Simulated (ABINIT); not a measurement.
# CdF2 (Fm-3m): G0W0 with and without spin-orbit coupling, part 2 of 2

Wanted: the effect of spin-orbit coupling on the quasiparticle gap of CdF2 (Fm-3m).

ABINIT 10.8.3; PBE and many-body steps on it, plane waves. Known limits of the many-body steps: not at the basis limit; screening head approximate; d shell near the gap, gap tends to lie low; no spin-orbit coupling in some runs; coarse k mesh.

So far. Step 4 (Scalar-relativistic): The gap on the mesh goes from 3.12 eV to 5.09 eV, a correction of +1.96 eV. Step 5 (Empty states on the mesh, 4×4×4 mesh, 202 bands): On this mesh the gap is 3.120 eV.

## (7) With spin-orbit coupling

This step: G0W0 on PBE with spin-orbit coupling, plane waves, norm-conserving pseudopotentials.

The input, run.abi:

```
acell 3*1.0 Angstrom
rprim 
  0.000000000000 2.694000000000 2.694000000000
  2.694000000000 -0.000000000000 2.694000000000
  2.694000000000 2.694000000000 -0.000000000000
ntypat 2
znucl 48 9
natom 3
typat 1 2 2
xred 
  0.000000000000 0.000000000000 0.000000000000
  0.250000000000 0.250000000000 0.250000000000
  0.750000000000 0.750000000000 0.750000000000
pp_dirpath "pseudos"
pseudos "Cd.upf, F.upf"
ecut 47
nspinor 2
ngkpt 4 4 4
nshiftk 1
shiftk 0 0 0
kptopt 1
chksymbreak 0
istwfk *1
occopt 1
irdwfk 1
optdriver 4
nband 184
gwcalctyp 0
ecutsigx 47
symsigma 0
nkptgw 2
kptgw 
  -0.2500000000 0.5000000000 0.2500000000
  0.0000000000 0.0000000000 0.0000000000
bdgw 
  31 38
  29 38
ecuteps 5.5
irdscr 1
ppmodel 1
indata_prefix "in"
outdata_prefix "out"
tmpdata_prefix "tmp"
```

Run with:

```console
OMP_NUM_THREADS=1 mpirun -n 4 abinit run.abi > log
```

Numbers of over 12 decimals in the logs are rounded to 6 here.

The program printed:

```text
.Version 10.8.3 of ABINIT. v10.8.2 released Aug 2026.

 Symmetries : space group Fm -3 m (#225); Bravais cF (face-center cubic)
[... echo of the input left out ...]
== DATASET  1 ==================================================================
-   mpi_nproc: 4, omp_nthreads: 1 (-1 if OMP is not activated)

--- !DatasetInfo
iteration_state: {dtset: 1, }
dimensions: {natom: 3, nkpt: 8, mband: 184, nsppol: 1, nspinor: 2, nspden: 1, mpw: 4092, }
cutoff_energies: {ecut:  47.0, pawecutdg:  -1.0, }
electrons: {nelect:   3.40000000E+01, charge:   0.00000000E+00, occopt:   1.00000000E+00, tsmear:   1.00000000E-02, }

 SIGMA: Calculation of the GW corrections

 Based on a program developped by R.W. Godby, V. Olevano, G. Onida, and L. Reining.
 Incorporated in ABINIT by V. Olevano, G.-M. Rignanese, and M. Torrent.
.Using double precision arithmetic ; gwpc =  8

[... cell and pseudopotentials left out ...]
--------------------------------------------------------------------------------

 ==== K-mesh for the wavefunctions ====
 Number of points in the irreducible wedge :     8
[... list of points left out ...]
 Together with 48 symmetry operations and time-reversal symmetry
 yields    64 points in the full Brillouin Zone.

 ==== Q-mesh for screening function ====
 Number of points in the irreducible wedge :     8
[... list of points left out ...]
 Together with 48 symmetry operations and time-reversal symmetry
 yields    64 points in the full Brillouin Zone.

 vcoul_init : cutoff-mode = AUXILIARY_FUNCTION
 q-points for optical limit:   1
     1)      0.000010    0.000020    0.000030
 setmesh: FFT mesh size selected  =    45x   45x   45
          total number of points  =        91125

 Number of electrons calculated from density =   34.0000; Expected =   34.0000
[...]
number of omega for Sigma on real axis              0
 max omega for Sigma on real axis  [eV]           0.00
 zcut for avoiding poles [eV]                     0.10

 EPSILON^-1 parameters (SCR file):
 dimension of the eps^-1 matrix on file            169
 dimension of the eps^-1 matrix used               169
 number of plane-waves for wavefunctions          4015
 number of bands                                   184
 number of q-points in IBZ                           8
 number of frequencies                               2
 number of real frequencies                          1
 number of imag frequencies                          1

 matrix elements of self-energy operator (all in [eV])

 Perturbative Calculation

--- !SelfEnergy_ee
iteration_state: {dtset: 1, }
kpoint     : [  -0.250,    0.500,    0.250, ]
spin       : 1
KS_gap     :    8.100
QP_gap     :   11.156
Delta_QP_KS:    3.056
data: !SigmaeeData |
     Band     E0 <VxcDFT>   SigX SigC(E0)      Z dSigC/dE  Sig(E)    E-E0       E
       31   2.539 -23.136 -30.559   5.928   0.790  -0.266 -24.318  -1.181   1.358
       32   2.539 -23.136 -30.559   5.928   0.790  -0.266 -24.318  -1.181   1.358
       33   3.144 -24.400 -31.579   5.748   0.800  -0.249 -25.545  -1.145   1.999
[...]
--- !SelfEnergy_ee
iteration_state: {dtset: 1, }
kpoint     : [   0.000,    0.000,    0.000, ]
spin       : 1
KS_gap     :    3.535
QP_gap     :    5.767
Delta_QP_KS:    2.232
data: !SigmaeeData |
     Band     E0 <VxcDFT>   SigX SigC(E0)      Z dSigC/dE  Sig(E)    E-E0       E
[...]
37  15.473 -10.378  -4.774  -4.290   0.875  -0.143  -9.228   1.150  16.623
       38  15.473 -10.378  -4.774  -4.290   0.875  -0.143  -9.228   1.150  16.623

== END DATASET(S) ==============================================================
================================================================================

 -outvars: echo values of variables after computation  --------
           etotal      0.0000000000E+00
            nband         184
             nkpt           8
          spgroup         225
 [... the other variables as echoed above ...]

 Calculation completed.
```

It took 3.8 min on 4 MPI ranks of Arm Neoverse V1, shared host; peak memory 1.9 GiB; 15 min of CPU time.

Numbers from this step:

- G0W0 gap on the points computed: 5.081 eV
- starting gap on the mesh: 3.120 eV
- k of the valence top: -0.25, 0.5, 0.25
- k of the conduction bottom: 0, 0, 0
- Z at the valence top: 0.8
- Z at the conduction bottom: 0.871
- least direct G0W0 gap on the computed points: 5.766 eV

Against G0W0 in ABINIT (4×4×4 mesh, 92 bands, screening to 149.7 eV, Godby-Needs plasmon pole), the gap moves by −0.005 eV.

## (8) Side by side

Times are wall times on 4 MPI ranks of Arm Neoverse V1, shared host, good to a factor of about two. A run's time includes the screening step that it read.

```csv
run,mesh,bands,screening cutoff (eV),DFT gap (eV),gap on the mesh (eV),direct (eV),ε∞ used,time
scalar-relativistic,4×4×4,92,149.7,3.124,5.086,5.840,3.60,36 s
with spin-orbit coupling,4×4×4,184,149.7,3.120,5.081,5.766,3.60,8.2 min
```

## (9) Outcome

```json
{"scalar-relativistic": "5.086 eV", "with spin-orbit coupling": "5.081 eV", "known limits": "not at the basis limit; screening head approximate; d shell near the gap, gap tends to lie low; no spin-orbit coupling in some runs; coarse k mesh"}
```

What this shows: With spin-orbit coupling: −0.005 eV against scalar-relativistic. Bands and cutoff are finite, so the gap is not at the basis limit. The miss can reach some tenths of an eV and take either sign; the mesh is an error of its own. In the G0W0 runs levels were corrected at 2 k points alone, so a gap called «on the mesh» is the least over those, and an edge elsewhere would be missed. The 4×4×4 mesh is coarse for this cell, which bears on the long-range parts of exchange and screening. The long-wavelength limit of the screening leaves out the non-local commutator, which shifts ε∞. A d shell, filled or nearly so, lies near the gap. One-shot GW converges very slowly in bands there, not always from below, and on a semilocal start the gap tends to come out low; starts rich in exact exchange can overshoot instead.

[Paths, hosts, dates, memory and timing lines, banners, echoed tables and standing remarks are left out of the program output.]

[Logs are printed without paths, hosts, clocks, repeated set-up lines and the standing remarks that a program may print on its own settings, such as how far it seeks lower states.]

[Runs of the session that timed out or met a known fault of the program may be left out.]

[Hosts, paths, dates, database ids (printed as entryN), source tags and the programs' standing remarks are cut or masked in the printed files.]

[G0W0 gaps are taken among the corrected bands and points alone; a level outside them can change the order at an edge.]

[Where the unnamed code stands beside ABINIT at settings called matched, ABINIT's density can come from a denser mesh and the files from another edition; pairs whose starting gaps differed by over 0.03 eV were left out, so agreement reads better than it is.]
